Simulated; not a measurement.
# H_i (bond centre, by S) (0) in a 56-atom cell of SrAl2S4 (Cccm), part 2 of 2

Wanted: the geometry of H_i (bond centre, by S) at charge 0 in SrAl2S4 (Cccm), and the states that it brings. We take a cell of 56 host atoms with 1 H put in.

Plane-wave PAW DFT, PBEsol; relaxation and single points of a defect supercell.

So far: The starting structure; Relaxation, PBEsol.

**3. Single point**

Level of this step: plane-wave PAW DFT, PBEsol; single point of a neutral defect supercell on the structure relaxed with PBEsol.

The relaxed structure is kept and the sampling changed to a 2×2×2 shifted mesh. This run also reports how far each state near the gap is spread, and the spin density at the nuclei.

The sampling is now a 2×2×2 shifted mesh.

Contents of q0_M1.point/input.yaml:

```yaml
crystal:
  checkpoint: "../q0_M1.relax.run"
  host: checkpoint
basis:
  ecutwfc: 420
  xc_grid: 2
hamiltonian:
  xc: pbesol
kpoints:
  mp_grid: { grid: [2, 2, 2], shift: [0.5, 0.5, 0.5] }
magnetization:
  spin_polarized: true
  initial_magnetization: 1
  spin_locking: { lock_magnetization: hard }
scf:
  occupations: { method: fermi_dirac, width: 0.01 }
  max_iter: 100
output:
  forces: true
  eigenvalues: true
  charged_corrections:
    epsilon: [5.15, 4.65, 4.64]
    static_epsilon: [9.32, 8.46, 7.92]
    defect_position: [0.351651, 0.648349, 0.484073]
  eigenstates: { localisation: true }
  populations: true
  efg: {}
checkpoint:
  read: "../q0_M1.relax.run"
  write: "../q0_M1.point.run"
  compress: false
  write_wavefunctions: false
  write_every: 100000
```

Launch:

```
dft run input.yaml --threads 4 --pin off --max-ram 7536MiB --backend cpu --events-out ev --progress --plain --runs-dir out
```

Numbers of over 12 decimals in the logs are rounded to 6 here.

The program printed:

```text
[...]
crystal.checkpoint: the structure is that of <dir>, a `relax` run, at its step 10: its result, under pbesol at a charge of 0 e; 57 atoms read, 0 with a starting moment; crystal.structure_sha256 for this input is
Sr: output.efg is read without spin–orbit coupling, which moves field gradients at and beside such atoms by some per cent and up to a factor of two; PAW files take it under magnetization.noncollinear and magnetization.spin_orbit
[...]
Crystal: 57 atoms, lattice volume = 1277.713 Å³
Basis set: ecut = 420 eV, 24919 PW (Γ), exchange–correlation on 200×162×160 points (8 copies of the dense FFT grid, shifted against one another)
Bands: 218, of which v1, the nominal top of the filled ones, is band 161 counted from 1 (160 counted from 0)
Symmetry: 1 space group operations
[...]
k-points: 4 of 8 (time reversal used)
[...]
Starting moments: Σ|m| = 1 μB on 57 of 57 sites; this step starts from the density that it was given
[...]
SCF iter   6: F=-64742.936708 eV  HF=-64742.936708 eV  |F-HF|=3.56e-8  |Δ(HF+E_count)|=   3.18e-7  Δρ=4.06e-7 (↑4.03e-7 ↓4.06e-7)  dr2=1.72e-8  dr2_m=6.97e-11  M=1.000 μB ∫|m|=1.058 μB  ethr=3.12e-11  ⟨swp⟩=9.5  Hψ=8455  notcnv=0
SCF 1 converged in 6 iterations: F = -64742.936708 eV  dr2 = 1.72e-8
[...]
SCF converged after 6 iterations
Stability checked in part: among states of this total moment the steps that led to this state did not find it unstable. No probe was made; neither looks for a lower state of another moment (fixed_total_moment; see scf.lower_state_search)
Magnetization: 1.0000 μB (161.0000 up, 160.0000 down)
Absolute magnetization: 1.0590 μB (∫|ρ↑−ρ↓|, with the PAW one-centre terms)
[...]
Per-site moments (μB) at R_I (Å): [(0.000691718, 1.261772), (0.00306832, 1.217256), (0.000232483, 1.256976), [... 54 left out ...]
Free energy (F): -64742.936708 eV
[...]
Internal energy: -64742.936708 eV  (E = F + TS)
E sigma→0 (E₀):  -64742.936708 eV
Fermi energy:    6.631958 (↑ 7.365228, ↓ 5.662296) eV
[...]
--- Forces (eV/Å), atoms counted from 1 ---
  atom   1  Sr    -0.00215928    -0.00588273    -0.00405975
  atom   2  Sr     0.00049534    -0.00142174    -0.00664808
  [... 7 atoms left out ...]
  atom  10  Al     0.00700866    -0.00416156    -0.01016056
  [... 2 atoms left out ...]
  atom  13  Al    -0.02568177    -0.01653249     0.00746125
  [... 12 atoms left out ...]
  atom  26  S      0.02755302     0.02638433     0.00562892
  [... 2 atoms left out ...]
  atom  29  S     -0.00873289    -0.00865017    -0.00488801
  [... 1 atom left out ...]
  atom  31  S     -0.01929910     0.00855251    -0.00288841
  [... 9 atoms left out ...]
  atom  41  S     -0.02009135     0.00447694     0.00624874
  [... 5 atoms left out ...]
  atom  47  S      0.02135908     0.00560624     0.00211082
  [... 2 atoms left out ...]
  atom  50  S      0.02120936    -0.00997658    -0.01069493
  [... 2 atoms left out ...]
  atom  53  S     -0.01850375    -0.00042066    -0.00359576
  [... 3 atoms left out ...]
  atom  57  H     -0.00506507     0.00414419     0.00365982
  max |Σ_I F_I| component: 3.16e-5 eV/Å
--- PAW observables at the nuclei: V_zz in 10²¹ V/m², potentials from the cell's mean, atoms counted from 1 ---
  [... 18 lines on atoms farther from the defect left out ...]
  atom  10  Al V_zz =    -0.959773   η = 0.2695   by run symmetry: allowed
            electrostatic potential = -1226.618811 V   contact ρ = 10041.411652 e/Å³   contact ρ_s (e/Å³): all electrons -0.018076, valence -0.016519
  [... 4 lines on atoms farther from the defect left out ...]
  atom  13  Al V_zz =    -1.087349   η = 0.3143   by run symmetry: allowed
[...]
atom  26  S  V_zz =   +10.633326   η = 0.7479   by run symmetry: allowed
[...]
atom  29  S  V_zz =    -5.837947   η = 0.5191   by run symmetry: allowed
[...]
atom  31  S  V_zz =    -5.209947   η = 0.6287   by run symmetry: allowed
[...]
atom  41  S  V_zz =    -5.016868   η = 0.5897   by run symmetry: allowed
[...]
atom  47  S  V_zz =    -5.322995   η = 0.0996   by run symmetry: allowed
[...]
atom  50  S  V_zz =    -5.019743   η = 0.5869   by run symmetry: allowed
[...]
atom  53  S  V_zz =    -5.321846   η = 0.1131   by run symmetry: allowed
[...]
atom  57  H  V_zz =    +0.779005   η = 0.3376   by run symmetry: allowed
[...]
--- Band table (eV; the first three rows and the last of 8) ---
[...]
[... further k-points left out ...]
--- Löwdin populations: 57 sites ---
  site symbol       q [e]    m [muB]
     0     Sr      8.3231     0.0019
     1     Sr      8.3211     0.0002
  [... 7 atoms left out ...]
     9     Al      2.4571     0.0080
  [... 2 atoms left out ...]
    12     Al      2.5090     0.1726
  [... 12 atoms left out ...]
    25      S      6.4903     0.4234
  [... 2 atoms left out ...]
    28      S      6.5389     0.0020
  [... 1 atom left out ...]
    30      S      6.5708     0.0050
  [... 9 atoms left out ...]
    40      S      6.5615     0.0002
  [... 5 atoms left out ...]
    46      S      6.5541     0.0441
  [... 2 atoms left out ...]
    49      S      6.5615     0.0002
  [... 2 atoms left out ...]
    52      S      6.5543     0.0431
  [... 3 atoms left out ...]
    56      H      1.0512     0.1573
  spilling = 0.012530 (of n_electrons = 321.000000)
```

Run time: 65 s. Hardware: 4 threads of Intel Xeon 6975P-C (Granite Rapids), shared host; peak memory 5.5 GiB.

Under PBEsol at a 2×2×2 shifted mesh the largest force component on this structure is 0.03 eV/Å.

From eigenstates.tsv, first k-point; energies on the run's zero. The participation number counts the atoms that a state is spread over, of 57; bands count from 0.

```csv
spin,band,energy (eV),occupation,participation,largest share on,share
down,154,4.005,1.00,35.8,S26,0.05
down,155,4.195,1.00,36.1,S48,0.05
down,156,4.268,1.00,28.9,S51,0.06
down,157,4.295,1.00,29.1,S52,0.06
down,158,4.314,1.00,28.6,S38,0.06
down,159,4.340,1.00,21.9,S30,0.08
down,160,6.974,0.00,5.6,S26,0.33
down,161,8.432,0.00,42.3,Sr5,0.05
down,162,8.520,0.00,46.4,Al24,0.04
down,163,8.543,0.00,47.1,Al21,0.04
down,164,8.625,0.00,46.5,Al19,0.03
up,155,4.184,1.00,35.9,S48,0.05
up,156,4.257,1.00,30.4,S51,0.06
up,157,4.289,1.00,34.6,S52,0.05
up,158,4.309,1.00,29.3,S54,0.08
up,159,4.317,1.00,35.7,S48,0.05
up,160,6.291,1.00,5.3,S26,0.34
up,161,8.426,0.00,42.3,Sr5,0.05
up,162,8.512,0.00,46.8,Al20,0.04
up,163,8.537,0.00,47.5,Al21,0.04
up,164,8.621,0.00,47.1,Al19,0.03
up,165,8.664,0.00,52.0,Al14,0.03
```

Under PBEsol at the first k-point of a 2×2×2 shifted mesh, the highest filled state is spin up, spread over 5 of 57 atoms, and the lowest empty one, 0.68 eV above it, is spin down, spread over 6 of 57 atoms.

Valence electrons by atom (Löwdin), nearest atoms first, with the excess over far atoms of the same element, which can also hold differences between inequivalent host sites (the log counts sites from 0):

| atom | distance from the centre (Å) | electrons | excess |
| --- | --- | --- | --- |
| H57 | 0.80 | 1.051 | - |
| Al13 | 1.41 | 2.509 | 0.053 |
| S26 | 1.58 | 6.490 | -0.079 |
| Al10 | 2.38 | 2.457 | 0.001 |
| S29 | 2.57 | 6.539 | -0.031 |
| S53 | 3.18 | 6.554 | -0.015 |
| S47 | 3.20 | 6.554 | -0.016 |
| S31 | 3.45 | 6.571 | 0.001 |

The largest moments in the atoms' spheres: S26 0.14, H57 0.13, S47 0.03, S53 0.03, S30 0.03, Al13 0.02 μB.

Isotropic hyperfine couplings from the contact spin densities (Fermi contact term with core polarisation, no dipolar part), the largest:

```csv
atom,isotope,distance from the centre (Å),contact spin density (e/Å³),A (MHz)
Al13,27Al,1.41,2.21,381.5
H57,1H,0.80,0.422,279.7
S26,33S,1.58,1.65,84.0
Al9,27Al,6.18,0.472,81.5
S30,33S,4.51,0.985,50.1
Al15,27Al,5.73,0.0611,10.6
S47,33S,3.20,0.158,8.0
S53,33S,3.18,0.155,7.9
S31,33S,3.45,0.146,7.4
Al14,27Al,4.93,0.0373,6.4
```

**4. Results**

- charge: 0
- total moment: 1.00 μB, locked in the input
- energy gained in the first finished relaxation of this state as set up: 6.48 eV, from the start as set up
- largest displacement from the places given at the start: 0.80 Å
- neighbours of H57: Al 1.67, S 1.71, S 2.65, Al 3.11, S 3.13, S 3.13 Å
- highest filled state at the first k-point: spin up, spread over 5 of 57 atoms
- lowest empty state at the first k-point: 0.68 eV above it, spin down, spread over 6 of 57 atoms
- largest contact hyperfine coupling: 382 MHz (27Al, Al13)

At charge 0 the cell relaxes by 6.48 eV from its start (a figure that depends in part on that start) in its first finished relaxation; after the last one (PBEsol) atoms stand up to 0.80 Å from the places given at the start; at the first k-point the highest filled state is spread over 5 of 57 atoms and the lowest empty one lies 0.68 eV above it. place-levels (PBEsol) holds charge 0 at 1 μB, and puts (+1/0) at 2.97 eV (no change of the lowest state) and (0/−1) at 1.07 eV (no change of the lowest state) above the valence top, with a gap of 3.80 eV. The energy fell by 6.482 eV from the randomly displaced start; against the sites as typed, H57 ends farthest off, by 0.80 Å, once the mean shift is taken out. H57 ends 0.80 Å from where it was put, so the defect's name tells the start alone. What this leaves open: PBEsol makes the gap too small and tends to spread out bound carriers.

[Logs are printed without paths, hosts, clocks, repeated set-up lines and the standing remarks that a program may print on its own settings, such as how far it seeks lower states.]

[Hosts, paths, dates, database ids (printed as entryN), source tags and the programs' standing remarks are cut or masked in the printed files.]

[A defect's name tells the site on which it was built; relaxed atoms can leave that site.]

[For some hosts the program warned that the k-mesh of the response run may be too coarse for force constants and the static dielectric constant; such warnings are not shown here.]
